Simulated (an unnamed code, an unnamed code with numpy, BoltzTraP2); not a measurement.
# C (Diamond): band edges, effective masses and transport, part 2 of 2

Aim: where do the bands of C (Diamond) have their extrema, how heavy are electrons and holes, and what Seebeck coefficient follows?

unnamed code; DFT PBEsol, scalar-relativistic, plane waves, PAW.

So far, hole density-of-states mass at 300 K (m_e): step 8 (transport from the interpolated bands) 1.02.

## (9) The same bands in BoltzTraP2

BoltzTraP2 reads the same dense bands, as an independent check.

This step: DFT PBEsol, scalar-relativistic, plane waves, PAW; rigid bands, constant relaxation time (BoltzTraP2 26.3.1).

On the command line:

```bash
$ btp2 -vv -n 4 interpolate -m 5 -e -0.14 -E 0.14 boltztrap.boltztrap
$ btp2 -vv -n 4 integrate interpolation.bt2 250:800:250
```

Wall time 9.7 s (4 threads of Intel Xeon Platinum 8559C (Emerald Rapids), shared host); peak memory 0.69 GiB; 11 s of CPU time.

Resolved: 1.6 or more steps of the interpolation mesh to the thermal or Fermi wavevector, and some 400 points in the thermal shell; interpolated between the rows of .condtens and .halltens to the stated doping; x, y and z agree. Transport, by row:

| T (K) | doping (cm^-3, + holes) | mu - E_VBM (eV) | S x (uV/K) | sigma/tau x (1/(Ω m s)) | kappa_e/tau x (W/(m K s)) | R_H xyz, B along z (cm³/C) | resolved by the mesh |
| --- | --- | --- | --- | --- | --- | --- | --- |
| 250 | -1.00e21 | 4.216 | -35.5 | 6.63e19 | 3.85e14 | -0.00529 | no |
| 250 | -3.00e20 | 4.102 | -87.1 | 2.07e19 | 1.06e14 | -0.0174 | no |
| 250 | -1.00e20 | 4.046 | -153.9 | 6.70e18 | 3.67e13 | -0.0555 | no |
| 250 | -3.00e19 | 4.007 | -241 | 2.08e18 | 1.02e13 | -0.181 | no |
| 250 | -1.00e19 | 3.98 | -333.8 | 6.93e17 | 3.23e12 | -0.548 | no |
| 250 | -1.00e18 | 3.928 | -532.2 | 6.87e16 | 3.12e11 | -5.55 | no |
| 250 | 1.00e18 | 0.0611 | 490.6 | 6.61e16 | 3.47e11 | 6.65 | no |
| 250 | 1.00e19 | 0.0082 | 293.9 | 6.72e17 | 3.64e12 | 0.661 | no |
| 250 | 3.00e19 | -0.022 | 207.5 | 2.01e18 | 1.16e13 | 0.221 | no |
| 250 | 1.00e20 | -0.0648 | 143.5 | 6.11e18 | 3.83e13 | 0.0668 | no |
| 250 | 3.00e20 | -0.1217 | 83.9 | 1.94e19 | 8.43e13 | 0.0209 | no |
| 250 | 1.00e21 | -0.2625 | 37.8 | 6.17e19 | 3.41e14 | 0.00542 | no |
| 500 | -1.00e21 | 4.21 | -84.1 | 6.53e19 | 7.19e14 | -0.00529 | no |
| 500 | -3.00e20 | 4.085 | -155.8 | 1.99e19 | 2.04e14 | -0.0179 | no |
| 500 | -1.00e20 | 4.014 | -237.3 | 6.70e18 | 6.60e13 | -0.0541 | no |
| 500 | -3.00e19 | 3.954 | -335.5 | 2.02e18 | 1.95e13 | -0.181 | no |
| 500 | -1.00e19 | 3.904 | -428.5 | 6.74e17 | 6.48e12 | -0.543 | no |
| 500 | -1.00e18 | 3.803 | -626.2 | 6.75e16 | 6.44e11 | -5.43 | no |
| 500 | 1.00e18 | 0.1798 | 602 | 6.28e16 | 6.05e11 | 6.46 | no |
| 500 | 1.00e19 | 0.079 | 405.1 | 6.27e17 | 6.04e12 | 0.645 | no |
| 500 | 3.00e19 | 0.0283 | 313.5 | 1.87e18 | 1.80e13 | 0.214 | no |
| 500 | 1.00e20 | -0.0343 | 218.9 | 6.15e18 | 5.82e13 | 0.0636 | no |
| 500 | 3.00e20 | -0.1092 | 137.2 | 1.81e19 | 1.75e14 | 0.0205 | no |
| 500 | 1.00e21 | -0.2571 | 65.6 | 5.89e19 | 6.31e14 | 0.00553 | no |
| 750 | -1.00e21 | 4.197 | -118.2 | 6.47e19 | 1.01e15 | -0.00527 | no |
| 750 | -3.00e20 | 4.058 | -201.9 | 1.97e19 | 2.89e14 | -0.0178 | yes |
| 750 | -1.00e20 | 3.967 | -289.2 | 6.62e18 | 9.47e13 | -0.0536 | yes |
| 750 | -3.00e19 | 3.883 | -390.1 | 1.99e18 | 2.82e13 | -0.179 | yes |
| 750 | -1.00e19 | 3.809 | -483.9 | 6.64e17 | 9.38e12 | -0.538 | yes |
| 750 | -1.00e18 | 3.66 | -681.9 | 6.65e16 | 9.33e11 | -5.38 | yes |
| 750 | 1.00e18 | 0.3179 | 656.6 | 6.08e16 | 8.11e11 | 6.2 | yes |
| 750 | 1.00e19 | 0.168 | 458.8 | 6.08e17 | 8.13e12 | 0.62 | yes |
| 750 | 3.00e19 | 0.0944 | 365.3 | 1.82e18 | 2.44e13 | 0.206 | yes |
| 750 | 1.00e20 | 0.0079 | 265.1 | 6.02e18 | 8.13e13 | 0.0612 | yes |
| 750 | 3.00e20 | -0.0871 | 177.9 | 1.78e19 | 2.49e14 | 0.0198 | no |
| 750 | 1.00e21 | -0.2483 | 94.8 | 5.76e19 | 9.01e14 | 0.00556 | no |

## (10) Transport again, with the gap or the interpolation changed

A gap that is too small overstates the minority carriers when hot, so the conduction bands are shifted up rigidly.

This step: DFT PBEsol, scalar-relativistic, plane waves, PAW (unnamed code with numpy post-processing).

This step gave:

* gap used: 5.5 eV

Mean of the diagonal. Seebeck coefficient against n-type doping:

```
n-type doping (cm^-3)  300 K (μV/K)  600 K (μV/K)  900 K (μV/K)
               1.0e17          -756          -850          -905
               1.0e18          -558          -652          -706
               3.0e18          -464          -557          -612
               1.0e19          -361          -454          -508
               3.0e19          -269          -360          -414
               1.0e20             -          -260          -312
               3.0e20          -105          -176          -223
               1.0e21         -52.6         -98.6          -136
```

Mean of the diagonal. The Seebeck coefficient by p-type doping:

```csv
p-type doping (cm^-3),300 K (μV/K),600 K (μV/K),900 K (μV/K)
1.0e17,711,825,878
1.0e18,513,627,680
3.0e18,420,532,585
1.0e19,320,429,482
3.0e19,235,337,388
1.0e20,160,240,287
3.0e20,97.6,156,198
1.0e21,40.3,77.7,110
```

Settings: bands on 24×24×24 points, 2526 star functions (5 a point), sums on 120×120×120; conduction bands shifted by 1.49 eV, to a gap of 5.50 eV (a typed value near the measured gaps).

For p-type 1e18 cm⁻³ at 900 K the Seebeck coefficient goes from 680 to 680 µV/K.

## (11) Outcome

* gap: 4.008 eV, indirect
* valence-band maximum: Γ
* conduction-band minimum: Γ–X at 0.73
* electron masses (mₑ): 0.286, 0.286, 1.61
* electron valleys: 6
* hole masses along [100], from the top branch down (mₑ): 0.518, 0.291, 0.291
* hole masses along [111], from the top branch down (mₑ): 0.684, 0.684, 0.17
* Seebeck coefficient at 300 K, n-type 1e19 cm⁻³ (x, y, z): -361, -361, -361 µV/K
* Seebeck coefficient at 300 K, p-type 1e19 cm⁻³ (x, y, z): 320, 320, 320 µV/K

What this shows: C (Diamond) has an indirect gap of 4.01 eV at this level, from Γ to Γ–X at 0.73, with conductivity masses of 0.40 mₑ (from the curvature) for electrons and 0.44 mₑ (thermal average) for holes. The conduction valley is strongly anisotropic: its heaviest mass is 5.6 times its lightest. The valence top is 3-fold degenerate, so holes have several branches whose masses depend on direction. Between 1e17 and 1e18 cm⁻³ the Seebeck coefficient of holes falls by 198 µV/K, the (k/e) ln 10 = 198 µV/K a decade of a non-degenerate gas. At 300 K and 1e18 cm⁻³ the holes give a Lorenz number of 2.27e-8 V²/K², against 1.86e-8 for one parabolic band: non-parabolic or further bands raise it, and so does an edge that the interpolation resolves poorly, so the value is rough. Semilocal functionals usually give gaps that are too small, and light masses that are too light along with them. The cell is held at the given size, where this functional leaves a pressure of -4.8 GPa; gaps, masses and elastic constants belong to that cell. Without spin–orbit coupling the valence top is threefold; the coupling would split off one band and change the heavy-hole masses.

[Launcher and loader lines and one remark on files are left out of these logs.]

[Logs are printed without paths, hosts, clocks, repeated set-up lines and the standing remarks that a program may print on its own settings, such as how far it seeks lower states.]

[Hosts, paths, dates, database ids (printed as entryN), source tags and the programs' standing remarks are cut or masked in the printed files.]
